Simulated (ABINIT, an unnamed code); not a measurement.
# Excitons of AlHO2 (Pmn2_1) on ever denser meshes, part 3 of 3

Aim: follow the lowest exciton of AlHO2 (Pmn2_1) as the mesh is refined.

ABINIT 10.8.3 and the unnamed code; LDA and many-body steps on it, plane waves. Known limits of the many-body steps: not at the basis limit; coarse k mesh; bindings not settled in the k mesh.

So far. Step 12 (Empty states on the mesh, 6×4×4 mesh, 36 bands): On this mesh the gap is 6.256 eV.

**13. Denser, shifted k mesh (6×4×4)**

This step: Bethe-Salpeter equation on LDA with a scissors shift, plane waves, norm-conserving pseudopotentials.

The input, run.abi:

```
acell 3*1.0 Angstrom
rprim 
  2.832030000000 0.000000000000 0.000000000000
  0.000000000000 4.224170000000 0.000000000000
  0.000000000000 0.000000000000 4.712470000000
ntypat 3
znucl 13 1 8
natom 8
typat 1 1 2 2 3 3 3 3
xred 
  0.000000000000 0.725100000000 -0.000000000000
  0.500000000000 0.274900000000 0.500000000000
  0.000000000000 0.800200000000 0.483400000000
  0.500000000000 0.199800000000 0.983400000000
  0.000000000000 0.501300000000 0.656000000000
  0.500000000000 0.498700000000 0.156000000000
  0.000000000000 0.000800000000 0.353000000000
  0.500000000000 0.999200000000 0.853000000000
pp_dirpath "pseudos"
pseudos "Al.upf, H.upf, O.upf"
ecut 36
ngkpt 6 4 4
nshiftk 1
shiftk 0.11 0.21 0.31
kptopt 3
chksymbreak 0
istwfk *1
occopt 1
irdwfk 1
optdriver 99
bs_calctype 1
mbpt_sciss 2.562 eV
bs_loband 7
nband 22
bs_exchange_term 1
bs_coulomb_term 21
bs_coupling 0
bs_algorithm 2
bs_freq_mesh 0 15 0.1 eV
zcut 0.15 eV
ecuteps 3
ecutwfn 18
inclvkb 2
mdf_epsinf 3.21
irdden 1
bs_haydock_niter 300
bs_haydock_tol -0.02 0
indata_prefix "in"
outdata_prefix "out"
tmpdata_prefix "tmp"
```

Launch:

```sh
$ OMP_NUM_THREADS=1 mpirun -n 4 abinit run.abi > log
```

Numbers of over 12 decimals in the logs are rounded to 6 here.

What it wrote:

```text
.Version 10.8.3 of ABINIT. v10.8.2 released Aug 2026.

 Symmetries : space group Pm n 2_1 (# 31); Bravais oP (primitive ortho.)
[... echo of the input left out ...]
== DATASET  1 ==================================================================
-   mpi_nproc: 4, omp_nthreads: 1 (-1 if OMP is not activated)

--- !DatasetInfo
iteration_state: {dtset: 1, }
dimensions: {natom: 8, nkpt: 96, mband: 22, nsppol: 1, nspinor: 1, nspden: 1, mpw: 1408, }
cutoff_energies: {ecut:  18.0, pawecutdg:  -1.0, }
[...]
0.1000   2.4896   0.0004   2.2130   0.0002   2.4910   0.0004
   0.2000   2.4900   0.0008   2.2132   0.0004   2.4914   0.0007
[...]
0.8000   2.4976   0.0031   2.2171   0.0016   2.4989   0.0030
   0.9000   2.4998   0.0034   2.2182   0.0018   2.5011   0.0034

== END DATASET(S) ==============================================================
================================================================================

 -outvars: echo values of variables after computation  --------
           etotal      0.0000000000E+00
            nband          22
             nkpt          96
          spgroup          31
 [... the other variables as echoed above ...]

 Calculation completed.
```

Numbers from this step:

| Property | Result |
| --- | --- |
| direct gap of the transition levels | 8.819 eV |
| transitions in the window | 5760 |
| Coulomb term of one mesh cell | 0.7264 eV |

**14. Two recursion steps**

run.abi: that of step 13 with these lines changed.

```diff
@@ -21,6 +21,6 @@
 ecut 36
-ngkpt 6 4 4
+ngkpt 4 2 2
 nshiftk 1
-shiftk 0.11 0.21 0.31
-kptopt 3
+shiftk 0 0 0
+kptopt 1
 chksymbreak 0
@@ -32,17 +32,15 @@
 mbpt_sciss 2.562 eV
-bs_loband 7
-nband 22
+bs_loband 11
+nband 18
 bs_exchange_term 1
-bs_coulomb_term 21
+bs_coulomb_term 11
 bs_coupling 0
 bs_algorithm 2
-bs_freq_mesh 0 15 0.1 eV
+bs_freq_mesh 0 12 0.1 eV
 zcut 0.15 eV
-ecuteps 3
+ecuteps 3.6
 ecutwfn 18
 inclvkb 2
-mdf_epsinf 3.21
-irdden 1
-bs_haydock_niter 300
-bs_haydock_tol -0.02 0
+irdscr 1
+bs_haydock_niter 2
 indata_prefix "in"
```

What it wrote:

```text
.Version 10.8.3 of ABINIT. v10.8.2 released Aug 2026.

 Symmetries : space group Pm n 2_1 (# 31); Bravais oP (primitive ortho.)
[... echo of the input left out ...]
== DATASET  1 ==================================================================
-   mpi_nproc: 4, omp_nthreads: 1 (-1 if OMP is not activated)

--- !DatasetInfo
iteration_state: {dtset: 1, }
dimensions: {natom: 8, nkpt: 12, mband: 18, nsppol: 1, nspinor: 1, nspden: 1, mpw: 1414, }
cutoff_energies: {ecut:  18.0, pawecutdg:  -1.0, }
electrons: {nelect:   3.20000000E+01, charge:   0.00000000E+00, occopt:   1.00000000E+00, tsmear:   1.00000000E-02, }

 Exciton: Calculation of dielectric properties by solving the Bethe-Salpeter equation
 in frequency domain and reciprocal space on a transitions basis set.
 Based on a program developed by L. Reining, V. Olevano, F. Sottile,
 S. Albrecht, and G. Onida. Incorporated in ABINIT by M. Giantomassi.

.Using double precision arithmetic ; gwpc =  8

[... cell and pseudopotentials left out ...]
--------------------------------------------------------------------------------

 ==== K-mesh for the wavefunctions ====
 Number of points in the irreducible wedge :    12
[... list of points left out ...]
 Together with  4 symmetry operations and time-reversal symmetry
 yields    16 points in the full Brillouin Zone.

 ==== Q-mesh for the screening function ====
 Number of points in the irreducible wedge :    12
[... list of points left out ...]
 Together with  4 symmetry operations and time-reversal symmetry
 yields    16 points in the full Brillouin Zone.

 vcoul_init : cutoff-mode = AUXILIARY_FUNCTION
 q-points for optical limit:   1
     1)      0.000010    0.000020    0.000030
 setmesh: FFT mesh size selected  =    20x   25x   30
[...]
q = (  0.851759  0.000000  0.000000) [r.l.u.]
 q = (  0.000000  1.270458  0.000000) [r.l.u.]
 q = (  0.000000  0.000000  1.417319) [r.l.u.]
 q = (  0.851759  0.000000  0.000000) [r.l.u.]
 q = (  0.000000  1.270458  0.000000) [r.l.u.]
 q = (  0.000000  0.000000  1.417319) [r.l.u.]
 Number of electrons calculated from density =   31.9617; Expected =   32.0000
 average of density, n =  0.084013
 r_s =    1.4164
 omega_plasma =   27.9594 [eV]

. Writing resonant excitonic Hamiltonian on file out_BSR; file size=   0.00 [Gb].
 Writing KS-RPA macroscopic dielectric function without local fields to file: out_RPA_NLF_MDF
 Writing GW-RPA macroscopic dielectric function without local fields to file: out_GW_NLF_MDF
 WARNING: Haydock algorithm did not converge within   2.00E-02 after 2 iterations.
 WARNING: Haydock algorithm did not converge within   2.00E-02 after 2 iterations.
 WARNING: Haydock algorithm did not converge within   2.00E-02 after 2 iterations.
 WARNING: Haydock algorithm did not converge within   2.00E-02 after 2 iterations.
 WARNING: Haydock algorithm did not converge within   2.00E-02 after 2 iterations.
 WARNING: Haydock algorithm did not converge within   2.00E-02 after 2 iterations.
 Writing EXC Macroscopic dielectric function to file: out_EXC_MDF

 Macroscopic dielectric function:
 omega [eV] <KS_RPA_nlf>  <GW_RPA_nlf>  <BSE>
   0.0000   1.6736   0.0000   1.5289   0.0000   1.5431   0.0000
   0.1000   1.6737   0.0003   1.5289   0.0001   1.5431   0.0001
   0.2000   1.6740   0.0005   1.5290   0.0002   1.5432   0.0003
[...]
0.8000   1.6791   0.0021   1.5313   0.0009   1.5460   0.0011
   0.9000   1.6806   0.0023   1.5319   0.0010   1.5468   0.0012

== END DATASET(S) ==============================================================
================================================================================

 -outvars: echo values of variables after computation  --------
           etotal      0.0000000000E+00
            nband          18
             nkpt          12
          spgroup          31
 [... the other variables as echoed above ...]

 Calculation completed.
```

The run ended normally, though the input holds a fault or crude settings.

The fault put into this input: two recursion steps.

**15. The runs together**

```
                           run   mesh  transitions  broadening (eV)  direct gap (eV)  lowest state (eV)  binding (eV)  mesh cell's term (eV)  tallest peak (eV)  height
                      excitons  4×2×2          960             0.15            8.574              7.292         1.282                  1.347              11.40    7.65
    triplet (no exchange term)  4×2×2          384             0.15            8.574              7.266         1.308                  1.347                  -       -
           beyond Tamm-Dancoff  4×2×2          384             0.15            8.574              7.300         1.274                  1.347              11.60    4.84
               model screening  4×2×2          960             0.15            8.574                  -             -                  1.320              11.50    7.56
denser, shifted k mesh (4×4×4)  4×4×4         3840             0.15            8.838                  -             -                  0.831              10.40    5.39
denser, shifted k mesh (6×4×4)  6×4×4         5760             0.15            8.819                  -             -                  0.726              11.00    5.04
```

**16. Outcome**

- excitons: lowest state 7.292 eV (not settled in the k mesh)
- triplet (no exchange term): lowest state 7.266 eV (not settled in the k mesh)
- beyond Tamm-Dancoff: lowest state 7.300 eV (not settled in the k mesh)
- model screening: tallest peak 11.5 eV
- denser, shifted k mesh (4×4×4): tallest peak 10.4 eV
- denser, shifted k mesh (6×4×4): tallest peak 11.0 eV

On the 4×2×2 mesh the lowest exciton lies at 7.292 eV, 1.282 eV below the direct gap; one cell of the mesh carries a screened Coulomb term of 1.35 eV by a cubic estimate, rough for this lattice, so this binding is not shown settled. Triplet (no exchange term), against «excitons (4×2×2)»: the lowest state moves by −0.026 eV (keys changed: bs_loband, nband, bs_exchange_term and bs_freq_mesh). Triplets are dark. Beyond Tamm-Dancoff, against «excitons (4×2×2)»: the lowest state moves by +0.008 eV (keys changed: bs_loband, nband, bs_coupling and bs_freq_mesh). Model screening, against «excitons (4×2×2)»: the tallest peak goes from 11.40 eV to 11.50 eV (keys changed: bs_coulomb_term, bs_algorithm, irdscr, mdf_epsinf, irdden, bs_haydock_niter and bs_haydock_tol). Denser, shifted k mesh (4×4×4), against «model screening (4×2×2)»: the tallest peak goes from 11.50 eV to 10.40 eV (keys changed: ngkpt, shiftk, kptopt and ecuteps). Denser, shifted k mesh (6×4×4), against «denser, shifted k mesh (4×4×4)»: the tallest peak goes from 10.40 eV to 11.00 eV (keys changed: ngkpt). For «beyond Tamm-Dancoff» the program prints the energy to 0.01 eV alone, so further digits and smaller shifts mean nothing. A rigid shift treats all transitions alike. In the G0W0 table the openings from the upper filled bands to the empty bands at the same k run from +2.55 to +2.83 eV (median +2.69), where the shift is +2.56 eV, so peaks stand off by such differences. Lines within a few meV of each other can be one level split by numerical noise, or distinct levels. Screening is static and electronic alone, and only transitions inside the band window count. The 4×2×2 mesh is coarse for this cell, which bears on the long-range parts of exchange and screening.

[Paths, hosts, dates, memory and timing lines, banners, echoed tables and standing remarks are left out of the program output.]

[Logs are printed without paths, hosts, clocks, repeated set-up lines and the standing remarks that a program may print on its own settings, such as how far it seeks lower states.]

[Runs of the session that timed out or met a known fault of the program may be left out.]

[Hosts, paths, dates, database ids (printed as entryN), source tags and the programs' standing remarks are cut or masked in the printed files.]

[G0W0 gaps are taken among the corrected bands and points alone; a level outside them can change the order at an edge.]

[Where the unnamed code stands beside ABINIT at settings called matched, ABINIT's density can come from a denser mesh and the files from another edition; pairs whose starting gaps differed by over 0.03 eV were left out, so agreement reads better than it is.]
